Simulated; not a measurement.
## Phonons of YAs (Fm-3m) against volume

Wanted: mode Grüneisen parameters of YAs (Fm-3m).

Program: an electronic-structure code. Level of theory: DFT PBEsol, scalar-relativistic, plane waves, PAW; PAW set soft_1. Results are calculated unless marked as measured.

Most raw output is cut from this account.

The database entry behind the starting cell differs from later determinations by our own check (about 0.4 % long), so it need not match the best structure at ambient conditions.

### Step 1. The starting structure

The structure is cubic, space group Fm-3m (No. 225). Conventional cell: a = 5.748 Å, b = 5.748 Å, c = 5.748 Å, α = 90.00°, β = 90.00°, γ = 90.00°. Nearest to Y lie 6 As at 2.87 Å. As has 6 Y at 2.87 Å nearest. Farther neighbours are not listed.

### Step 2. The dispersion

The cell comes from relaxations at this level that are not shown. Stability and thermal properties need the whole zone. Linear response on a 4×4×4 q mesh gives force constants as far as a supercell of that size would.

The input, input.yaml:

```yaml
crystal:
  lattice:
    - [0.0, 2.8740814687, 2.8740814687]
    - [2.8740814687, 0.0, 2.8740814687]
    - [2.8740814687, 2.8740814687, 0.0]
  atoms:
    - { symbol: "Y", position: [0.5, 0.5, 0.5] }
    - { symbol: As, position: [0.0, 0.0, 0.0] }
kpoints:
  mp_grid: { grid: [12, 12, 12] }
hamiltonian:
  xc: pbesol
  pseudopotentials: { kind: paw, paw: { folder: soft_1 }, xc_functional: pbe }
scf:
  occupations: { method: methfessel_paxton, width: 0.2 }
output:
  eigenvalues: true
phonons:
  method: dfpt
  qmesh: [4, 4, 4]
  temperatures: { t_max: 1000, t_step: 50 }
  qpath:
    path:
      - [[0.0, 0.0, 0.0], [0.5, 0.0, 0.5], [0.625, 0.25, 0.625]]
      - [[0.375, 0.375, 0.75], [0.0, 0.0, 0.0], [0.5, 0.5, 0.5], [0.5, 0.25, 0.75], [0.5, 0.0, 0.5]]
    npoints: 10
```

Launch:

```sh
$ dft run input.yaml --threads 4 --pin off --max-ram 10240MiB --backend cpu --events-out ev --progress --plain --runs-dir out
```

Run time: 4.3 min. Hardware: 4 threads of Arm Neoverse V2, shared host; peak memory 3.1 GiB; 17 min of CPU time.

This step gave:

```
volume per atom                                         : 23.74 Å³
gap on the k-mesh                                       : 0 eV
sum-rule residual before enforcement                    : 3.56e-5 eV/Å²
lowest frequency on the path                            : 0 cm⁻¹
point group                                             : m-3m
highest frequency on the path or at a solved wavevector : 227.5 cm⁻¹
mean frequency                                          : 154.8 cm⁻¹
Debye temperature (second moment)                       : 298 K
logarithmic mean frequency                              : 147.6 cm⁻¹
highest optical mode at the zone centre (no LO-TO term) : 188.5 cm⁻¹
lowest optical zone-centre mode                         : 188.5 cm⁻¹
lowest mode on the q mesh (acoustic modes at Γ apart)   : 65.46 cm⁻¹
zero-point energy per atom                              : 28.78 meV
heat capacity at 300 K                                  : 23.75 J/(mol atoms K)
vibrational entropy at 300 K                            : 34.16 J/(mol atoms K)
```

Frequencies (cm⁻¹) solved at each irreducible wavevector; negative means imaginary. Frequencies by wavevector, by row:

| q in reciprocal lattice units | star | mode 1 | mode 2 | mode 3 | mode 4 | mode 5 | mode 6 |
| --- | --- | --- | --- | --- | --- | --- | --- |
| 0 0 0 | 1 | 0 | 0 | 0 | 188.5 | 188.5 | 188.5 |
| 0 0 0.25 | 8 | 83.4 | 83.4 | 116.9 | 183 | 183 | 224.2 |
| 0 0 -0.5 | 4 | 134.7 | 134.7 | 161.3 | 161.3 | 192.4 | 206.4 |
| 0 0.25 0.25 | 6 | 65.5 | 65.5 | 144.9 | 191 | 191 | 191.5 |
| 0 0.25 -0.5 | 24 | 113.4 | 124.5 | 144 | 177.5 | 190.3 | 204.8 |
| 0 0.25 -0.25 | 12 | 90.3 | 131.4 | 167.1 | 173.7 | 195.7 | 197.9 |
| 0 -0.5 -0.5 | 3 | 94.1 | 94.1 | 120.2 | 180.3 | 180.3 | 202 |
| 0.25 -0.5 -0.25 | 6 | 109.2 | 109.2 | 164.6 | 176.3 | 198.7 | 198.7 |

Symmetry leaves 8 wavevectors to solve. The lowest mode among them, the acoustic zeros apart, lies at q = (0, 0.25, 0.25) and is real, 65.5 cm⁻¹.

### Step 3. Relaxing at another volume, volume ratio 0.97

The volume is scaled by 0.97 and held; symmetry leaves nothing to relax, so this is a single point. The modes can then be followed against volume.

input.yaml, the sections that differ from step 2:

```yaml
crystal:
  lattice:
    - [0.0, 2.8450483578, 2.8450483578]
    - [2.8450483578, 0.0, 2.8450483578]
    - [2.8450483578, 2.8450483578, 0.0]
  atoms:
    - { symbol: "Y", position: [0.5, 0.5, 0.5] }
    - { symbol: As, position: [0.0, 0.0, 0.0] }
output:
  forces: true
  stress: true
  eigenvalues: true
# kpoints, hamiltonian, scf: as in step 2
# phonons: removed
```

Wall time 0.86 s (4 threads); peak memory 0.37 GiB.

This step gave:

* pressure: 2.673 GPa
* volume per atom: 23.03 Å³

The run ends at a pressure of 2.67 GPa.

### Step 4. Phonons at the other volume, volume ratio 0.97

The phonons are repeated at this volume on the same k and q meshes.

Edit input.yaml of step 3 so:

```diff
@@ -16,4 +16,11 @@
 output:
-  forces: true
-  stress: true
   eigenvalues: true
+phonons:
+  method: dfpt
+  qmesh: [4, 4, 4]
+  temperatures: { t_max: 1000, t_step: 50 }
+  qpath:
+    path:
+      - [[0.0, 0.0, 0.0], [0.5, 0.0, 0.5], [0.625, 0.25, 0.625]]
+      - [[0.375, 0.375, 0.75], [0.0, 0.0, 0.0], [0.5, 0.5, 0.5], [0.5, 0.25, 0.75], [0.5, 0.0, 0.5]]
+    npoints: 10
```

It took 4.3 min on 4 threads; peak memory 3 GiB.

This step gave:

```yaml
sum_rule_residual_before_enforcement: 1.69e-5 eV/Å²
highest_frequency_on_the_path_or_at_a_solved_wavevector: 235.4 cm⁻¹
mean_frequency: 162.2 cm⁻¹
debye_temperature_second_moment: 313 K
logarithmic_mean_frequency: 154.3 cm⁻¹
highest_optical_mode_at_the_zone_centre_no_lo_to_term: 200.0 cm⁻¹
lowest_optical_zone_centre_mode: 200.0 cm⁻¹
lowest_mode_on_the_q_mesh_acoustic_modes_at_gamma_apart: 65.68 cm⁻¹
zero_point_energy_per_atom: 30.16 meV
heat_capacity_at_300_k: 23.64 J/(mol atoms K)
vibrational_entropy_at_300_k: 33.13 J/(mol atoms K)
```

Frequencies (cm⁻¹) solved at each irreducible wavevector; negative means imaginary. Frequencies by wavevector, by row:

| q in reciprocal lattice units | star | mode 1 | mode 2 | mode 3 | mode 4 | mode 5 | mode 6 |
| --- | --- | --- | --- | --- | --- | --- | --- |
| 0 0 0 | 1 | 0 | 0 | 0 | 200 | 200 | 200 |
| 0 0 0.25 | 8 | 88.2 | 88.2 | 120.9 | 193.7 | 193.7 | 232.4 |
| 0 0 -0.5 | 4 | 143.8 | 143.8 | 169.2 | 169.2 | 199.2 | 213.9 |
| 0 0.25 0.25 | 6 | 65.7 | 65.7 | 154.5 | 197.4 | 203.4 | 203.4 |
| 0 0.25 -0.5 | 24 | 117.6 | 128.8 | 147.5 | 188.9 | 201.9 | 215.5 |
| 0 0.25 -0.25 | 12 | 90.5 | 141 | 174.8 | 182.1 | 202.2 | 210.5 |
| 0 -0.5 -0.5 | 3 | 95.2 | 95.2 | 120.8 | 193.2 | 193.2 | 215.4 |
| 0.25 -0.5 -0.25 | 6 | 110 | 110 | 173.5 | 183.8 | 211.7 | 211.7 |

The highest optical mode at the zone centre (no LO-TO term) is 200.0 cm⁻¹, +11.5 cm⁻¹ against the base run.

### Step 5. Relaxing at another volume, volume ratio 1.03

The volume is scaled by 1.03 and held; symmetry leaves nothing to relax, so this is a single point. The modes can then be followed against volume.

input.yaml, the sections that differ from step 4:

```yaml
crystal:
  lattice:
    - [0.0, 2.9025395716, 2.9025395716]
    - [2.9025395716, 0.0, 2.9025395716]
    - [2.9025395716, 2.9025395716, 0.0]
  atoms:
    - { symbol: "Y", position: [0.5, 0.5, 0.5] }
    - { symbol: As, position: [0.0, 0.0, 0.0] }
output:
  forces: true
  stress: true
  eigenvalues: true
# kpoints, hamiltonian, scf: as in step 4
# phonons: removed
```

The job ended after 0.87 s (4 threads; peak memory 0.38 GiB; 2.9 s of CPU time).

Numbers from this step:

- pressure: -2.298 GPa
- volume per atom: 24.45 Å³

The run ends at a pressure of -2.30 GPa.

### Step 6. Phonons at the other volume, volume ratio 1.03

Edit input.yaml of step 5 so:

```diff
@@ -16,4 +16,11 @@
 output:
-  forces: true
-  stress: true
   eigenvalues: true
+phonons:
+  method: dfpt
+  qmesh: [4, 4, 4]
+  temperatures: { t_max: 1000, t_step: 50 }
+  qpath:
+    path:
+      - [[0.0, 0.0, 0.0], [0.5, 0.0, 0.5], [0.625, 0.25, 0.625]]
+      - [[0.375, 0.375, 0.75], [0.0, 0.0, 0.0], [0.5, 0.5, 0.5], [0.5, 0.25, 0.75], [0.5, 0.0, 0.5]]
+    npoints: 10
```

Wall time 4.4 min (4 threads); peak memory 3.2 GiB; 17 min of CPU time.

Numbers from this step:

| Quantity | Value |
| --- | --- |
| sum-rule residual before enforcement | 5.00e-5 eV/Å² |
| highest frequency on the path or at a solved wavevector | 220.3 cm⁻¹ |
| mean frequency | 147.7 cm⁻¹ |
| Debye temperature (second moment) | 284 K |
| logarithmic mean frequency | 141.2 cm⁻¹ |
| highest optical mode at the zone centre (no LO-TO term) | 177.3 cm⁻¹ |
| lowest optical zone-centre mode | 177.3 cm⁻¹ |
| lowest mode on the q mesh (acoustic modes at Γ apart) | 65.18 cm⁻¹ |
| zero-point energy per atom | 27.46 meV |
| heat capacity at 300 K | 23.86 J/(mol atoms K) |
| vibrational entropy at 300 K | 35.21 J/(mol atoms K) |

Frequencies (cm⁻¹) solved at each irreducible wavevector; negative means imaginary. Frequencies by wavevector, by row:

| q in reciprocal lattice units | star | mode 1 | mode 2 | mode 3 | mode 4 | mode 5 | mode 6 |
| --- | --- | --- | --- | --- | --- | --- | --- |
| 0 0 0 | 1 | 0 | 0 | 0 | 177.3 | 177.3 | 177.3 |
| 0 0 0.25 | 8 | 78.9 | 78.9 | 113.1 | 172.6 | 172.6 | 216.6 |
| 0 0 -0.5 | 4 | 125.9 | 125.9 | 153.8 | 153.8 | 186 | 199.4 |
| 0 0.25 0.25 | 6 | 65.2 | 65.2 | 135.7 | 179 | 179 | 186 |
| 0 0.25 -0.5 | 24 | 109.2 | 120.2 | 140.6 | 166.5 | 179.4 | 194.7 |
| 0 0.25 -0.25 | 12 | 90 | 122.1 | 159.7 | 165.7 | 185.8 | 189.5 |
| 0 -0.5 -0.5 | 3 | 92.9 | 92.9 | 119.3 | 167.8 | 167.8 | 189.2 |
| 0.25 -0.5 -0.25 | 6 | 108.3 | 108.3 | 156.2 | 169.2 | 186.2 | 186.2 |

The highest optical mode at the zone centre (no LO-TO term) is 177.3 cm⁻¹, -11.2 cm⁻¹ against the base run.

### Step 7. Grüneisen parameters

The Grüneisen parameter of a mode is minus the logarithmic change of its frequency with volume, −d ln ω / d ln V; weighted by heat capacity it gives the expansion.

Numbers from this step:

* bulk modulus: 82.8 GPa

The phonon branches at the labelled points (cm⁻¹):

```
    point  branch 1  branch 2  branch 3  branch 4  branch 5  branch 6
        Γ         0         0         0       188       188       188
  halfway        66        66       145       191       191       192
        X        94        94       120       180       180       202
  halfway       102       108       119       180       189       202
        U       114       120       138       175       200       201
jump to K       114       120       138       175       200       201
  halfway        75       106       140       176       196       212
        Γ         0         0         0       188       188       188
  halfway        83        83       117       183       183       224
        L       135       135       161       161       192       206
  halfway       124       128       161       169       197       200
        W       109       109       165       176       199       199
  halfway       100       117       126       184       189       201
        X        94        94       120       180       180       202
```

The same for volume x 0.97:

```
point  branch 1  branch 2  branch 3  branch 4  branch 5  branch 6
    Γ         0         0         0       200       200       200
    X        95        95       121       193       193       215
    U       114       125       142       187       212       214
    K       114       125       142       187       212       214
    Γ         0         0         0       200       200       200
    L       144       144       169       169       199       214
    W       110       110       174       184       212       212
    X        95        95       121       193       193       215
```

The same for volume x 1.03:

| point | branch 1 | branch 2 | branch 3 | branch 4 | branch 5 | branch 6 |
| --- | --- | --- | --- | --- | --- | --- |
| Γ | 0 | 0 | 0 | 177 | 177 | 177 |
| X | 93 | 93 | 119 | 168 | 168 | 189 |
| U | 113 | 116 | 134 | 164 | 188 | 190 |
| K | 113 | 116 | 134 | 164 | 188 | 190 |
| Γ | 0 | 0 | 0 | 177 | 177 | 177 |
| L | 126 | 126 | 154 | 154 | 186 | 199 |
| W | 108 | 108 | 156 | 169 | 186 | 186 |
| X | 93 | 93 | 119 | 168 | 168 | 189 |

Mode Grueneisen parameter -dln(w)/dln(V), modes matched by rank; at Γ the acoustic branches take the value of a neighbouring point of the path. Mode grüneisen parameters along the path, in :

```
    point  branch 1  branch 2  branch 3  branch 4  branch 5  branch 6
        Γ      0.10      0.10      1.97      2.01      2.01      2.01
  halfway      0.13      0.13      2.16      1.63      2.13      1.49
        X      0.41      0.41      0.21      2.36      2.36      2.16
  halfway      0.69      0.58      0.24      2.29      2.14      2.17
        U      0.26      1.20      0.87      2.11      2.02      1.94
jump to K      0.26      1.20      0.87      2.11      2.02      1.94
  halfway     -0.02      2.39      1.51      1.74      2.02      1.12
        Γ      0.00      2.12      1.31      2.01      2.01      2.01
  halfway      1.86      1.86      1.11      1.92      1.92      1.17
        L      2.21      2.21      1.59      1.59      1.14      1.17
  halfway      1.13      1.34      1.60      1.67      1.62      1.77
        W      0.26      0.26      1.75      1.39      2.13      2.13
  halfway      0.28      0.24      1.11      1.99      2.21      2.16
        X      0.41      0.41      0.21      2.36      2.36      2.16
```

(dS/dlnV)/C_V. Table of thermodynamic Grueneisen parameter by temperature:

```csv
temperature (K),thermodynamic Grueneisen parameter
50,1.23
100,1.40
150,1.44
200,1.45
250,1.46
300,1.46
350,1.47
400,1.47
450,1.47
500,1.47
550,1.47
600,1.47
650,1.47
700,1.47
750,1.47
800,1.47
850,1.47
900,1.47
950,1.47
1000,1.47
```

Gamma C_V/(B V) at the static volume. Volume expansion against temperature:

| temperature (K) | volume expansion (1e-6/K) |
| --- | --- |
| 50 | 7.16 |
| 100 | 19.7 |
| 150 | 25.1 |
| 200 | 27.5 |
| 250 | 28.7 |
| 300 | 29.3 |
| 350 | 29.8 |
| 400 | 30.0 |
| 450 | 30.2 |
| 500 | 30.4 |
| 550 | 30.5 |
| 600 | 30.6 |
| 650 | 30.6 |
| 700 | 30.7 |
| 750 | 30.7 |
| 800 | 30.7 |
| 850 | 30.8 |
| 900 | 30.8 |
| 950 | 30.8 |
| 1000 | 30.8 |

### Step 8. Results

```yaml
bulk_modulus: 82.8 GPa
thermodynamic_grueneisen_parameter_at_300_k: 1.462
volume_expansion_at_300_k_estimated: 29.33 × 10⁻⁶ K⁻¹
```

What this shows: By this estimate the volume grows by 29.3 × 10⁻⁶ per kelvin at 300 K. The highest optical mode at Γ goes from 200 to 177 cm⁻¹ as the cell grows, a Grüneisen parameter of 2.01. Mode parameters on the path run from -0.03 to 2.4, with a median of 1.7. Branches are matched by rank, so values near crossings are rough. The expansion is the Grüneisen estimate at the static volume, with the static bulk modulus. With no gap, or one that is small against the smearing, the frequencies hang on the k mesh and the smearing, most of all near Kohn anomalies. The PAW files were made for PBE and serve the other functionals too.

[Logs are printed without paths, hosts, clocks, repeated set-up lines and the standing remarks that a program may print on its own settings, such as how far it seeks lower states.]

[Hosts, paths, dates, database ids (printed as entryN), source tags and the programs' standing remarks are cut or masked in the printed files.]
